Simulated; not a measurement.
# TiO2 (Anatase): a band-gap study from PBE to G0W0 at the band limit, part 2 of 3

Aim: a best estimate of the quasiparticle gap of TiO2 (Anatase), with each correction and its cost laid out.

Density functionals, hybrids, G0W0, plane waves, PAW. Known limits of the many-body steps: not at the basis limit.

So far. Step 4 (r2SCAN): The gap stands +0.38 eV against PBE. Step 5 (HSE06): The gap stands +1.49 eV against PBE.

In doubt: masses and optical values from hybrid runs of this build are listed as unsure (step 11), which bears on the screening that GW takes from such a start.

## 6. PBE0

PBE0 differs from HSE06 by long-range exchange, so the pair shows what that tail is worth.

This step: DFT, PBE0, plane waves, PAW.

The input, input.yaml:

```yaml
crystal:
  lattice:
    - [-1.8921, 1.8921, 4.7573]
    - [1.8921, -1.8921, 4.7573]
    - [1.8921, 1.8921, -4.7573]
  atoms:
    - { symbol: Ti, position: [0.0, 0.0, 0.0] }
    - { symbol: Ti, position: [0.75, 0.25, 0.5] }
    - { symbol: O, position: [0.2081, 0.2081, 0.0] }
    - { symbol: O, position: [0.9581, 0.4581, 0.5] }
    - { symbol: O, position: [0.5419, 0.0419, 0.5] }
    - { symbol: O, position: [0.7919, 0.7919, 0.0] }
kpoints:
  mp_grid: { grid: [6, 6, 6] }
  band_path:
    path:
      - [0.0, 0.0, 0.0]
      - [0.0, 0.0, 0.5]
      - [0.25, 0.25, 0.25]
      - [0.0, 0.5, 0.0]
      - [0.5, 0.5, -0.5]
      - [0.2895464134, 0.7104535866, -0.2895464134]
      - [-0.2895464134, 0.2895464134, 0.2895464134]
      - [-0.0790928267, 0.0790928267, 0.5]
      - [0.0, 0.0, 0.45]
      - [0.25, 0.25, -0.25]
    npoints: 1
hamiltonian:
  xc: pbe0
scf:
  occupations: { method: fixed }
  n_extra_bands: 6
output:
  forces: true
  stress: true
  eigenvalues: true
```

The run is started by

```sh
dft run input.yaml --threads 3 --pin off --max-ram 64512MiB --backend cuda --events-out ev --progress --plain --runs-dir out --devices 1 --max-vram 24GiB  # rebuilt from the run's record
```

Numbers of over 12 decimals in the logs are rounded to 6 here.

The program printed:

```text
[...]
GPUs: using 1 of 1 available (devices: 1).
[...]
GPU FFT provider: cuFFT
GPU libraries: cuBLAS 13.8.1, cuFFT 12.4.0, cuSOLVER 12.3.2
Crystal: 6 atoms, lattice volume = 68.125 Å³
Basis set: ecut = 420 eV, 1315 PW (Γ), FFT grids on a1+a3, a2+a3, a3, exchange–correlation on 54×54×80 points (8 copies of the dense FFT grid, shifted against one another)
[...]
--- Band table (eV; the first three rows and the last of 30) ---
  k-point 0: bands = [... 20 lower, 5.1423, 5.1423, 5.4475, 5.4475, 10.2997, 11.1881, 12.4122, 12.4122, ... 2 higher]
  k-point 1: bands = [... 20 lower, 4.4685, 4.6892, 5.2174, 5.6642, 11.2986, 11.3196, 11.5467, 12.0793, ... 2 higher]
  k-point 2: bands = [... 20 lower, 3.6398, 4.9152, 5.2909, 5.8269, 11.4072, 11.6314, 11.8871, 12.2420, ... 2 higher]
  k-point 29: bands = [... 20 lower, 4.5352, 4.5352, 5.8244, 5.8244, 10.7288, 10.7288, 12.2557, 12.2557, ... 2 higher]
[key lines of the parts left out:]
Free energy (F): -7276.825003 eV
Fermi energy:    5.892358 eV
P = ⅓ Tr σ = -2.2090 GPa (-22.090 kbar)
```

Wall time 71 s (1 × NVIDIA H100 80GB HBM3 (shared by 3 runs) with 3 threads of AMD EPYC 7R13 (Zen 3), shared host); peak memory 3.6 GiB; 2.1 min of CPU time.

This step gave:

* gap: 4.355 eV
* valence top at: k = (0.000, 0.000, 0.450)
* conduction bottom at: Γ
* least direct gap: 4.718 eV

The gap stands +2.23 eV against PBE.

## 7. DDH-PBE0

Here the share of exact exchange is set once to one over ε∞ of the semilocal ground state, the screening that GW applies at long range.

This step: DFT, dielectric-dependent PBE0 (fraction 1/eps_inf of PBE), plane waves, PAW.

input.yaml, as its differences from that of step 6:

```diff
@@ -12,2 +12,3 @@
     - { symbol: O, position: [0.7919, 0.7919, 0.0] }
+  host: atoms
 kpoints:
@@ -28,3 +29,6 @@
 hamiltonian:
-  xc: pbe0
+  xc:
+    exchange: pbe
+    correlation: pbe
+    exx: { coeff: inverse_dielectric }
 scf:
```

The program printed:

```text
[...]
the fraction of exact exchange is that of a crystal of Ti2O4
GPUs: using 1 of 1 available (devices: 1).
[...]
a weight of exact exchange comes from the crystal, and the text's number only plans the run
Solving k-mesh 4×4×4 for the fraction of exact exchange
[...]
--- Band table (eV; the first three rows and the last of 30) ---
  k-point 0: bands = [... 20 lower, 5.7163, 5.7163, 6.0226, 6.0226, 9.9406, 10.7739, 11.9724, 11.9724, ... 2 higher]
  k-point 1: bands = [... 20 lower, 5.0797, 5.2827, 5.8063, 6.2350, 10.8815, 10.9362, 11.1522, 11.6505, ... 2 higher]
  k-point 2: bands = [... 20 lower, 4.2865, 5.5042, 5.8777, 6.3933, 10.9923, 11.2335, 11.4525, 11.8007, ... 2 higher]
  k-point 29: bands = [... 20 lower, 5.1529, 5.1529, 6.3866, 6.3866, 10.3431, 10.3431, 11.7870, 11.7870, ... 2 higher]
[key lines of the parts left out:]
Free energy (F): -7276.983017 eV
Fermi energy:    6.458563 eV
P = ⅓ Tr σ = 0.5870 GPa (5.870 kbar)
```

Run time: 59 s. Hardware: 1 × NVIDIA H100 80GB HBM3 (shared by 3 runs) with 3 threads; peak memory 3.7 GiB; 2.2 min of CPU time.

Numbers from this step:

```
gap                     : 3.432 eV
valence top at          : k = (0.000, 0.000, 0.450)
conduction bottom at    : Γ
least direct gap        : 3.786 eV
exact-exchange fraction : 0.1513
```

The gap stands +1.31 eV against PBE; the share of exchange is 0.151, one over an ε∞ of 6.6.

## 8. Dielectric tensor

ε∞ sets how strongly the crystal screens. Perturbation theory gives it with local fields and without a sum over empty bands.

This step: dielectric response by perturbation theory, PBE, plane waves, PAW.

The input, input.yaml:

```yaml
crystal:
  lattice:
    - [-1.8921, 1.8921, 4.7573]
    - [1.8921, -1.8921, 4.7573]
    - [1.8921, 1.8921, -4.7573]
  atoms:
    - { symbol: Ti, position: [0.0, 0.0, 0.0] }
    - { symbol: Ti, position: [0.75, 0.25, 0.5] }
    - { symbol: O, position: [0.2081, 0.2081, 0.0] }
    - { symbol: O, position: [0.9581, 0.4581, 0.5] }
    - { symbol: O, position: [0.5419, 0.0419, 0.5] }
    - { symbol: O, position: [0.7919, 0.7919, 0.0] }
kpoints:
  mp_grid: { grid: [8, 8, 8] }
hamiltonian:
  xc: pbe
scf:
  occupations: { method: fixed }
dielectric: {}
```

The program printed:

```text
GPUs: using 1 of 1 available (devices: 1).
[...]
GPU FFT provider: cuFFT
GPU libraries: cuBLAS 13.8.1, cuFFT 12.4.0, cuSOLVER 12.3.2
Crystal: 6 atoms, lattice volume = 68.125 Å³
Basis set: ecut = 420 eV, 1315 PW (Γ), exchange–correlation on 80×80×80 points (8 copies of the dense FFT grid, shifted against one another)
Bands: 30, of which v1, the nominal top of the filled ones, is band 24 counted from 1 (23 counted from 0)
Symmetry: 16 space group operations
k-points: 150 of 512 (irreducible under 2 space group operations, time reversal used)
[...]
GPU buffer pool allocated for 64000 grid points (all kernels)
[...]
SCF iter   1: F=—  HF=-7277.469006 eV  |F-HF|=—  |Δ(HF+E_count)|=         —  Δρ=3.45e-3  dr2=3.20e-3  ethr=1.77e-3  ⟨swp⟩=4.1  Hψ=16894  notcnv=0  defer=338
[...]
SCF iter   8: F=-7277.470787 eV  HF=-7277.470787 eV  |F-HF|=7.00e-11  |Δ(HF+E_count)|=   1.04e-9  Δρ=3.38e-7  dr2=2.68e-11  ethr=1.00e-12  ⟨swp⟩=8.8  Hψ=15104  notcnv=0
SCF 1 converged in 8 iterations: F = -7277.470787 eV  dr2 = 2.68e-11
[...]
the response reads at least the filled bands of the reference SCF and the lowest empty band at each k-point, and that SCF's band table does not vouch for those bands. The notice of the band table in this run's record says why
[...]
SCF converged after 8 iterations
Free energy (F): -7277.470787 eV
[...]
Internal energy: -7277.470787 eV  (E = F + TS)
E sigma→0 (E₀):  -7277.470787 eV
Fermi energy:    7.292414 eV
[...]
--- Band table (eV; the first three rows and the last of 150) ---
  k-point 0: bands = [... 20 lower, 6.5768, 6.5768, 6.8602, 6.8602, 9.4571, 10.1978, 11.3380, 11.3380, ... 2 higher]
  k-point 1: bands = [... 20 lower, 6.2459, 6.2518, 6.6209, 7.0270, 10.0698, 10.2790, 10.7822, 11.1137, ... 2 higher]
  k-point 2: bands = [... 20 lower, 5.4957, 6.3712, 6.7340, 7.0822, 10.3252, 10.4758, 10.8550, 11.0811, ... 2 higher]
  k-point 149: bands = [... 20 lower, 6.0736, 6.0736, 7.2096, 7.2096, 9.8145, 9.8145, 11.1182, 11.1182, ... 2 higher]
--- Dielectric response (ions clamped): 3 representative field directions + reference, inside a basis on a mesh of 512 k-points (Σ response iterations 15) ---
  ε∞ (high-frequency dielectric tensor):
        6.793960    -0.000000     0.000000
       -0.000000     6.793960    -0.000000
        0.000000    -0.000000     6.245786
  Born effective charges Z* (e; rows j = field, columns β = displacement):
    site 0:
         6.55165   -0.00000    0.00000
        -0.00000    6.55165   -0.00000
         0.00000   -0.00000    5.76179
    site 1:
         6.55165   -0.00000    0.00000
        -0.00000    6.55165   -0.00000
[...]
site 2:
[...]
site 3:
[...]
site 4:
[...]
0.00000    0.00000   -2.88090
    site 5:
        -5.42932    0.00000   -0.00000
        -0.00000   -1.12232    0.00000
        -0.00000    0.00000   -2.88090
  Z* charge neutrality: 9.166e-3 e pre-enforcement
  solved inside a basis spanned on kpoints, on 8×8×8 k-points, its susceptibility summed on 8×8×12: ε∞ is read to err by 2.6e-2, Z* by 3.3e-2 e (field_mesh: kpoints solves on kpoints); Z* is corrected for what the basis lacks
```

Elapsed: 35 s, on 1 × NVIDIA H100 80GB HBM3 (shared by 3 runs) with 3 threads; peak memory 2.1 GiB; 71 s of CPU time.

Numbers from this step:

```
stated error of ε∞ : 0.026
```

One over ε∞ averages 0.15, under the quarter of exact exchange in PBE0, which by this rule of thumb may open the gap too far.

High-frequency dielectric tensor:

```
6.79 0.00 0.00
0.00 6.79 0.00
0.00 0.00 6.25
```

## 9. G0W0, 6×6×6 mesh, 154 empty bands, screening to 100 eV

Now the one-shot GW correction: screening in the RPA, then the self-energy of the levels asked for.

This step: G0W0 on PBE, plane waves, PAW.

input.yaml, as its differences from that of step 8:

```diff
@@ -13,3 +13,3 @@
 kpoints:
-  mp_grid: { grid: [8, 8, 8] }
+  mp_grid: { grid: [6, 6, 6] }
 hamiltonian:
@@ -18,2 +18,7 @@
   occupations: { method: fixed }
-dielectric: {}
+gw:
+  n_empty_bands: 154
+  ecut_chi: 100.0
+  qp_bands: [v2, c2]
+  qp_kpoints: band_edges
+  screening: { model: contour_deformation }
```

The program printed:

```text
GPUs: using 1 of 1 available (devices: 1).
[...]
GPU FFT provider: cuFFT
GPU libraries: cuBLAS 13.8.1, cuFFT 12.4.0, cuSOLVER 12.3.2
Crystal: 6 atoms, lattice volume = 68.125 Å³
Basis set: ecut = 420 eV, 1315 PW (Γ)
Bands: 30, of which v1, the nominal top of the filled ones, is band 24 counted from 1 (23 counted from 0)
Symmetry: 16 space group operations
[...]
k-points: 30 of 216
[...]
1    26     10.3998   -14.3012    -6.2979   -21.9275  0.7135    11.7707    11.7283  root
[...]
29    23      7.2097   -26.1440     4.6544   -21.3790  0.7181     7.0988     7.0991  root
    29    24      7.2097   -26.1440     4.6544   -21.3790  0.7181     7.0988     7.0991  root
    29    25      9.8146   -13.2308    -6.7941   -21.4109  0.7237    11.2441    11.2006  root
    29    26      9.8146   -13.2308    -6.7941   -21.4109  0.7237    11.2441    11.2006  root
[key lines of the parts left out:]
SCF converged after 6 iterations
Free energy (F): -7277.471112 eV
Fermi energy:    7.290149 eV
```

It took 23 s on 1 × NVIDIA H100 80GB HBM3 (shared by 3 runs) with 3 threads; peak memory 1.4 GiB; 41 s of CPU time.

This step gave:

- bands summed: 178
- RPA ε∞ on this mesh (eigenvalues): 6.057, 6.645, 6.645
- plane waves in the screening matrix: 155
- G0W0 gap on the mesh: 3.618 eV
- k of the valence top: 0, 0, -0.5
- k of the conduction bottom: 0, 0, 0
- starting gap on the mesh: 2.167 eV
- least direct G0W0 gap on the computed points: 3.944 eV

The gap on the mesh goes from 2.17 eV to 3.62 eV, a correction of +1.45 eV. Between the two edge states, bare exchange in place of the xc potential would open the gap by 12.59 eV, and correlation takes back 11.14 eV. The start differs from the 2.12 eV found before because this mesh misses an edge.

## 10. G0W0, 6×6×6 mesh, 437 empty bands, screening to 200 eV

Bands and screening cutoff are moved together, since each hides the error of the other.

input.yaml, as its differences from that of step 9:

```diff
@@ -19,4 +19,4 @@
 gw:
-  n_empty_bands: 154
-  ecut_chi: 100.0
+  n_empty_bands: 437
+  ecut_chi: 200.0
   qp_bands: [v2, c2]
```

The program printed:

```text
GPUs: using 1 of 1 available (devices: 1).
[...]
GPU FFT provider: cuFFT
GPU libraries: cuBLAS 13.8.1, cuFFT 12.4.0, cuSOLVER 12.3.2
Crystal: 6 atoms, lattice volume = 68.125 Å³
Basis set: ecut = 420 eV, 1315 PW (Γ)
Bands: 30, of which v1, the nominal top of the filled ones, is band 24 counted from 1 (23 counted from 0)
Symmetry: 16 space group operations
[...]
k-points: 30 of 216
[...]
GPU buffer pool allocated for 64000 grid points (all kernels)
[...]
SCF iter   1: F=—  HF=-7277.469444 eV  |F-HF|=—  |Δ(HF+E_count)|=         —  Δρ=3.44e-3  dr2=3.18e-3  ethr=1.77e-3  ⟨swp⟩=4.1  Hψ=3412  notcnv=0  defer=78
[...]
SCF iter   6: F=-7277.471112 eV  HF=-7277.471112 eV  |F-HF|=4.60e-9  |Δ(HF+E_count)|=   2.67e-6  Δρ=1.17e-5  dr2=5.25e-8  ethr=2.08e-10  ⟨swp⟩=7.8  Hψ=3764  notcnv=0
SCF 1 converged in 6 iterations: F = -7277.471112 eV  dr2 = 5.25e-8
[...]
G₀W₀ screening: q 1/30
[... further progress lines ...]
[...]
SCF converged after 6 iterations
Free energy (F): -7277.471112 eV
[...]
Internal energy: -7277.471112 eV  (E = F + TS)
E sigma→0 (E₀):  -7277.471112 eV
Fermi energy:    7.290149 eV
[...]
--- Band table (eV; the first three rows and the last of 30) ---
  k-point 0: bands = [... 20 lower, 6.5768, 6.5768, 6.8603, 6.8603, 9.4571, 10.1979, 11.3381, 11.3381, ... 2 higher]
  k-point 1: bands = [... 20 lower, 5.9961, 6.1682, 6.6813, 7.0711, 10.2981, 10.3998, 10.5942, 11.0350, ... 2 higher]
  k-point 2: bands = [... 20 lower, 5.2662, 6.3837, 6.7441, 7.2230, 10.4095, 10.6690, 10.8331, 11.1645, ... 2 higher]
  k-point 29: bands = [... 20 lower, 6.0736, 6.0736, 7.2097, 7.2097, 9.8146, 9.8146, 11.1183, 11.1183, ... 2 higher]
[...]
bands read: the sum over 461 bands ends inside a degenerate multiplet in 5 slots, whose members it reads at an even weight; the widest, k=3: bands 461 to 462 (counted from 1) at 1/2 each
[...]
0    23      6.8603   -25.3206     4.5231   -20.3244  0.6976     6.3818     6.3871  root
     0    24      6.8603   -25.3206     4.5231   -20.3244  0.6976     6.3818     6.3871  root
     0    25      9.4571   -13.0752    -6.6747   -20.7917  0.7286    10.5198    10.4989  root
     0    26     10.1979   -13.4563    -7.5431   -22.1402  0.7077    11.3707    11.3387  root
     1    23      6.6813   -25.8880     4.4857   -20.8930  0.7081     6.1663     6.1720  root
     1    24      7.0711   -25.7413     4.4631   -20.8004  0.7051     6.5885     6.5934  root
     1    25     10.2981   -13.3669    -7.5902   -22.0988  0.7078    11.4721    11.4398  root
     1    26     10.3998   -14.3012    -6.6106   -21.9275  0.7082    11.4393    11.4156  root
     2    23      6.7441   -25.3313     4.4741   -20.3801  0.7003     6.2617     6.2670  root
     2    24      7.2230   -25.6906     4.4539   -20.7911  0.7021     6.7732     6.7775  root
     2    25     10.4095   -13.6317    -7.5713   -22.3636  0.7073    11.6036    11.5702  root
     2    26     10.6690   -14.7392    -7.0263   -22.8996  0.7060    11.8346    11.8032  root
     3    23      7.2901   -25.8087     4.4262   -20.9375  0.7049     6.8411     6.8452  root
     3    24      7.2901   -25.8087     4.4262   -20.9375  0.7049     6.8411     6.8452  root
     3    25     10.6937   -13.8838    -7.6765   -22.7148  0.7004    11.8836    11.8482  root
     3    26     10.6937   -13.8838    -7.6765   -22.7148  0.7004    11.8836    11.8482  root
     4    23      6.6095   -26.0100     3.9891   -21.5857  0.7152     6.1706     6.1743  root
     4    24      6.8711   -25.6509     4.4535   -20.7074  0.7055     6.3758     6.3811  root
     4    25     10.0153   -14.0527    -6.4710   -21.5349  0.7164    11.0477    11.0264  root
     4    26     10.3109   -13.4936    -7.5138   -22.1321  0.7063    11.4671    11.4356  root
     5    23      6.6821   -25.9317     4.4689   -20.9314  0.7121     6.1446     6.1507  root
     5    24      6.9221   -25.2441     4.4297   -20.3507  0.6994     6.4535     6.4584  root
     5    25     10.3804   -13.5301    -7.5581   -22.2382  0.7079    11.5631    11.5304  root
     5    26     10.5690   -14.2344    -7.2511   -22.6385  0.7089    11.7541    11.7219  root
[...]
28    23      6.7042   -25.1805     4.3652   -20.3453  0.7011     6.2291     6.2342  root
    28    24      6.7042   -25.1805     4.3652   -20.3453  0.7011     6.2291     6.2342  root
    28    25     10.3065   -13.8871    -6.9961   -21.9573  0.7110    11.4073    11.3805  root
    28    26     10.3065   -13.8871    -6.9961   -21.9573  0.7110    11.4073    11.3805  root
    29    23      7.2097   -26.1440     4.3144   -21.3790  0.7110     6.7550     6.7591  root
    29    24      7.2097   -26.1440     4.3144   -21.3790  0.7110     6.7550     6.7591  root
    29    25      9.8146   -13.2308    -7.0880   -21.4109  0.7191    10.9325    10.9066  root
    29    26      9.8146   -13.2308    -7.0880   -21.4109  0.7191    10.9325    10.9066  root
```

It took 66 s on 1 × NVIDIA H100 80GB HBM3 (shared by 3 runs) with 3 threads; peak memory 2.6 GiB.

This step gave:

* bands summed: 461
* RPA ε∞ on this mesh (eigenvalues): 5.996, 6.550, 6.550
* plane waves in the screening matrix: 447
* q-points in the mesh: 216
* G0W0 gap on the mesh: 3.654 eV
* k of the valence top: 0, 0, -0.5
* k of the conduction bottom: 0, 0, 0
* starting gap on the mesh: 2.167 eV
* Z at the valence top: 0.7049
* Z at the conduction bottom: 0.7286
* least direct G0W0 gap on the computed points: 3.991 eV

Against the run with 6×6×6 mesh, 154 empty bands, screening to 100 eV, the gap moves by +0.04 eV.

Limits: finite bands, cutoff and mesh. v1 is the top filled band, c1 the lowest empty one. Levels before and after the correction, in eV, zero at the valence-band top of each column:

```csv
,conduction bottom,valence top
Kohn-Sham,2.17,0.00
G0W0,3.65,0.00
```

```csv
,level,occupation,energy (eV)
Kohn-Sham,Γ v2-v1,2,-0.430
Kohn-Sham,Γ c1,0,2.167
Kohn-Sham,Γ c2,0,2.908
Kohn-Sham,(0 0 -0.5) v2-v1,2,0.000
Kohn-Sham,(0 0 -0.5) c1-c2,0,3.404
G0W0,Γ v2-v1,2,-0.458
G0W0,Γ c1,0,3.654
G0W0,Γ c2,0,4.494
G0W0,(0 0 -0.5) v2-v1,2,0.000
G0W0,(0 0 -0.5) c1-c2,0,5.003
```

How the two edges are built up, in eV (the quasiparticle level is the starting level plus Σx plus Σc less Vxc):

```csv
run,edge,start,Σx,Σc,Vxc,Z,QP
178 bands,valence top,7.29,-25.81,4.75,-20.94,0.71,7.17
178 bands,conduction bottom,9.46,-13.08,-6.39,-20.79,0.73,10.78
461 bands,valence top,7.29,-25.81,4.43,-20.94,0.70,6.85
461 bands,conduction bottom,9.46,-13.08,-6.67,-20.79,0.73,10.50
```

## 11. G0W0@HSE06, 6×6×6 mesh, 437 empty bands, screening to 200 eV

One-shot GW remembers its start. Another functional's orbitals and levels show by how much.

This step: G0W0 on HSE06, plane waves, PAW.

input.yaml, as its differences from that of step 10:

```diff
@@ -15,3 +15,3 @@
 hamiltonian:
-  xc: pbe
+  xc: hse06
 scf:
```

The program printed:

```text
GPUs: using 1 of 1 available (devices: 1).
[...]
GPU FFT provider: cuFFT
GPU libraries: cuBLAS 13.8.1, cuFFT 12.4.0, cuSOLVER 12.3.2
Crystal: 6 atoms, lattice volume = 68.125 Å³
Basis set: ecut = 420 eV, 1315 PW (Γ)
Bands: 30, of which v1, the nominal top of the filled ones, is band 24 counted from 1 (23 counted from 0)
Symmetry: 16 space group operations
[...]
k-points: 30 of 216
[...]
1    25     10.9288   -12.7993    -6.9405   -20.2479  0.7541    11.4407    11.4370  root
     1    26     10.9505   -13.5132    -6.2225   -20.2455  0.7564    11.4637    11.4602  root
[...]
29    23      6.2085   -26.2555     3.9404   -22.4167  0.7579     6.3099     6.3101  root
    29    24      6.2085   -26.2555     3.9404   -22.4167  0.7579     6.3099     6.3101  root
    29    25     10.3685   -12.6008    -6.5498   -19.6579  0.7638    10.8792    10.8758  root
    29    26     10.3685   -12.6008    -6.5498   -19.6579  0.7638    10.8792    10.8758  root
[key lines of the parts left out:]
Free energy (F): -7276.006309 eV
Fermi energy:    6.286607 eV
```

Wall time 2.6 min (1 × NVIDIA H100 80GB HBM3 (shared by 3 runs) with 3 threads); peak memory 3.2 GiB.

This step gave:

```
bands summed                                 : 461
RPA ε∞ on this mesh (eigenvalues)            : 4.409, 4.640, 4.640
plane waves in the screening matrix          : 447
G0W0 gap on the mesh                         : 4.048 eV
k of the valence top                         : 0, 0, -0.5
k of the conduction bottom                   : 0, 0, 0
starting gap on the mesh                     : 3.665 eV
least direct G0W0 gap on the computed points : 4.403 eV
```

Against the run with 6×6×6 mesh, 437 empty bands, screening to 200 eV on PBE, the gap moves by +0.39 eV, while the start moved by +1.50 eV.

[end of part 2 of 3]

[Paths, hosts, dates, memory and timing lines, banners, echoed tables and standing remarks are left out of the program output.]

[Logs are printed without paths, hosts, clocks, repeated set-up lines and the standing remarks that a program may print on its own settings, such as how far it seeks lower states.]

[Runs of the session that timed out or met a known fault of the program may be left out.]

[Cells called generated may have been cut or substituted from an entry of the Crystallography Open Database or the Materials Project.]

[Hosts, paths, dates, database ids (printed as entryN), source tags and the programs' standing remarks are cut or masked in the printed files.]
